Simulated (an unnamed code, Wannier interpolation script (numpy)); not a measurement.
# YTe: Hall response under strain, part 2 of 2

How sensitive is the Hall response of YTe to the lattice?

unnamed code; LDA, plane waves, spinors with spin–orbit coupling; Wannier interpolation.

So far. Step 6 (Wannier functions): The run wrote the overlaps, projections and energies for the next step. Step 8 (SCF on spinors, the unnamed code): The run, held to time reversal, converged; its Fermi energy lies at 11.76 eV on this program's zero.

The database entry behind the starting cell differs from later determinations by our own check (0.1 to 0.3 % short, probably kX units), so it need not match the best structure at ambient conditions.

**9. Overlaps and projections**

Level of this step: LDA plane-wave DFT on spinors with spin-orbit coupling, PAW potentials; Wannier functions (unnamed code).

The Wannier step is made anew for this run.

Trial orbitals: Y 5s, Y 4d, Te 5s and Te 5p (20 spinor functions). The windows are counted from the Fermi energy of the run before: outer to 10.5 eV above it, frozen to 0.9 eV.

input.yaml reads:

```yaml
crystal:
  lattice:
    - [0.0, 3.07010097, 3.07010097]
    - [3.07010097, 0.0, 3.07010097]
    - [3.07010097, 3.07010097, 0.0]
  atoms:
    - { symbol: "Y", position: [0.5, 0.5, 0.5] }
    - { symbol: Te, position: [0.0, 0.0, 0.0] }
kpoints:
  mp_grid: { grid: [6, 6, 6] }
scf:
  occupations: { method: fermi_dirac, width: 0.05 }
  n_extra_bands: 13
  max_iter: 120
hamiltonian:
  xc: lda
magnetization:
  noncollinear: true
  spin_orbit: true
checkpoint:
  read: ck
output:
  wannier:
    kmesh: [4, 4, 4]
    projections:
      - { species: "Y", l: s, shell: 5 }
      - { species: "Y", l: d, shell: 4 }
      - { species: Te, l: s, shell: 5 }
      - { species: Te, l: p, shell: 5 }
    seedname: w
    disentanglement:
      window: [-1.62, 22.25]
      frozen_window: [-1.62, 12.62]
      conv_tol: 1.0e-07
      mix: 1.0
    minimise: true
    conv_tol: 1.0e-05
    max_iter: 1500
    write_tb: true
```

On the command line:

```bash
$ dft run input.yaml --threads 2 --pin off --max-ram 5120MiB --backend cpu --events-out ev --progress --plain --runs-dir out
```

Numbers of over 12 decimals in the logs are rounded to 6 here.

Log:

```text
[...]
Crystal: 2 atoms, lattice volume = 57.875 Å³
Basis set: ecut = 420 eV, 1139 PW (Γ)
Bands: 40, of which v1, the nominal top of the filled ones, is band 27 counted from 1 (26 counted from 0)
Symmetry: 48 space group operations + 48 with time reversal
[...]
k-points: 16 of 216
Projection manifold: j_resolved (fully-relativistic pseudo-atomic orbitals)
[...]
WARN: <dir> 412 periodic images of 366 elements of H(R) lie 4.88e-4 to 1.95e-3 Å beyond their element's nearest image, near the 9.77e-4 Å window within which an element is shared among its images; whether they share it moves the interpolated H(k) by 6.1e-2 eV (Frobenius norm, root mean square over the Brillouin zone); at the model's own mesh points H(k) does not change
[key lines of the parts left out:]
SCF converged after 2 iterations
Magnetization: |M| = 0.0000 μB,  M = (+0.0000, +0.0000, +0.0000) μB
Free energy (F): -10578.861703 eV
Fermi energy:    11.763806 eV
```

Run time: 28 s. Hardware: 2 threads of Arm Neoverse V2, shared host; peak memory 0.5 GiB; 53 s of CPU time.

Read from the output:

* gauge-invariant spread: 37.91 Å²
* total spread: 44.89 Å²
* line searches of the spread: 31
* subspace iterations: 22
* mean miss of frozen states between mesh points: 0.02297 eV

The run warns that some states missed the solver's threshold; the test on the path below shows whether that reached the model.

**10. Interpolation on dense meshes**

The script again builds its own model from the overlaps and sums it.

berry.in reads:

```
seed = w
model = projections
fermi_energy = 11.76381
temperature = 300
threads = 2
electrons = 9
meshes = 28 28 28  60 60 60  88 88 88
reduce_mesh = true
outer_window = -1.62 22.17
frozen_window = -1.62 12.87
subspace_iterations = 15
spread_steps = 150
start = atomic
broadening = 0.1
bands_file = bands.tsv
path = 0 0 0  0.5 0 0.5  0.625 0.25 0.625  0.375 0.375 0.75  0 0 0  0.5 0.5 0.5
check_window = 1.11
```

On the command line:

```bash
$ python berry.py berry.in
```

Log:

```text
Wannier interpolation of Berry-phase quantities

 bands 52, functions 20, k-points 64 (4 4 4), neighbours 8
 states in the outer window: 26 to 32; frozen: 8 to 18
 subspace: Omega_I = 40.7483 A^2 after 15 iterations; least singular value of the projections 6.94e-05; spread descent 150 steps; share on the trial orbitals 0.9843
 total spread 51.4977 A^2
   n      centre (A)                     spread (A^2)
   1    3.0896    3.0582    3.0480     5.3263
   2    3.0504    3.0827    3.0927     5.3248
   3    3.0699    3.0703    3.0702     1.9579
   4    3.0703    3.0699    3.0700     1.9579
   5    3.0684    3.0700    3.0707     2.5327
   6    3.0718    3.0702    3.0695     2.5327
[...]
sums are averaged over 96 operations of the point group (48 with time reversal)
 Fermi level of the model for 9 electrons at 300 K: 11.7580 eV (-6 meV from the typed one)

 bands on the path within 1.11 eV of the Fermi level: miss against the run's own, r.m.s. 79.5 meV, largest 515 meV (571 levels)
 model ready after 6 s

 anomalous Hall conductivity at the Fermi level (S/cm)
   mesh            T = 0: yz          zx          xy    |  T: yz          zx          xy       seconds   points summed
   28   28   28          0.0         0.0         0.0  |         0.0         0.0         0.0       7.8     21952
   60   60   60          0.0         0.0         0.0  |         0.0         0.0         0.0       2.8      7680
   88   88   88          0.0         0.0         0.0  |         0.0         0.0         0.0       7.5     20992
 mesh 28 28 28: spin Hall z:xy x:yz y:zx     -91.6     -91.6     -91.6; orbital     186.3     186.3     186.3; Nernst   0.000   0.000   0.000
 mesh 60 60 60: spin Hall z:xy x:yz y:zx     -76.5     -76.5     -76.5; orbital     191.7     191.7     191.7; Nernst   0.000   0.000   0.000
 mesh 88 88 88: spin Hall z:xy x:yz y:zx     -71.1     -71.1     -71.1; orbital     189.7     189.7     189.7; Nernst   0.000   0.000   0.000
 largest part removed by the averaging on the shifted mesh 28 28 28 (noise of model and mesh): ahc 0, shc 14, ohc 23

 at the Fermi level, T = 300 K: states below 9.000, density of states 1.108 /eV a cell
[...]
plasma energies xx yy zz (eV):    5.904    5.904    5.904
[...]
spin Hall conductivity ((hbar/e) S/cm); rows current, columns field
   x         0.0        0.0        0.0
             0.0        0.0      -71.1
             0.0       71.1        0.0
   y         0.0        0.0       71.1
             0.0        0.0        0.0
           -71.1        0.0        0.0
   z         0.0      -71.1        0.0
            71.1        0.0        0.0
             0.0        0.0        0.0
 orbital (atom-centred) Hall conductivity ((hbar/e) S/cm); rows current, columns field
   x         0.0        0.0        0.0
             0.0        0.0      189.7
             0.0     -189.7        0.0
   y         0.0        0.0     -189.7
             0.0        0.0        0.0
           189.7        0.0        0.0
   z         0.0      189.7        0.0
          -189.7        0.0        0.0
             0.0        0.0        0.0
[...]
done after 24 s
```

Run time: 24 s. Hardware: 2 threads; peak memory 0.16 GiB; 44 s of CPU time.

The model misses the run's bands near the Fermi energy by more than 50 meV r.m.s. or 400 meV, so its sums are not taken as properties.

Numbers from this step:

```yaml
least_singular_value_of_the_projections: 6.94e-5
miss_along_the_path_near_the_fermi_energy_r_m_s: 0.07946 eV
miss_along_the_path_near_the_fermi_energy_largest: 0.5150 eV
```

**11. Summary of results**

| Quantity | Value |
| --- | --- |
| comparison | none obtained |

Fewer than two runs gave values that stand (unstrained: the model missed its limits, volume strain +0.060: the model missed its limits and volume strain +0.030: the model missed its limits), so the series gives no comparison.

[Logs and program files are shortened in this print: banners, set-up blocks, solver, clock and traceback lines can be left out without a mark of their own.]

[Logs are printed without paths, hosts, clocks, repeated set-up lines and the standing remarks that a program may print on its own settings, such as how far it seeks lower states.]

[Hosts, paths, dates, database ids (printed as entryN), source tags and the programs' standing remarks are cut or masked in the printed files.]

[Where a cell is said to come from a database of computed structures, the database is the Materials Project.]

[Lattice constants of own cells that a recipe calls measured were typed without a cited source.]
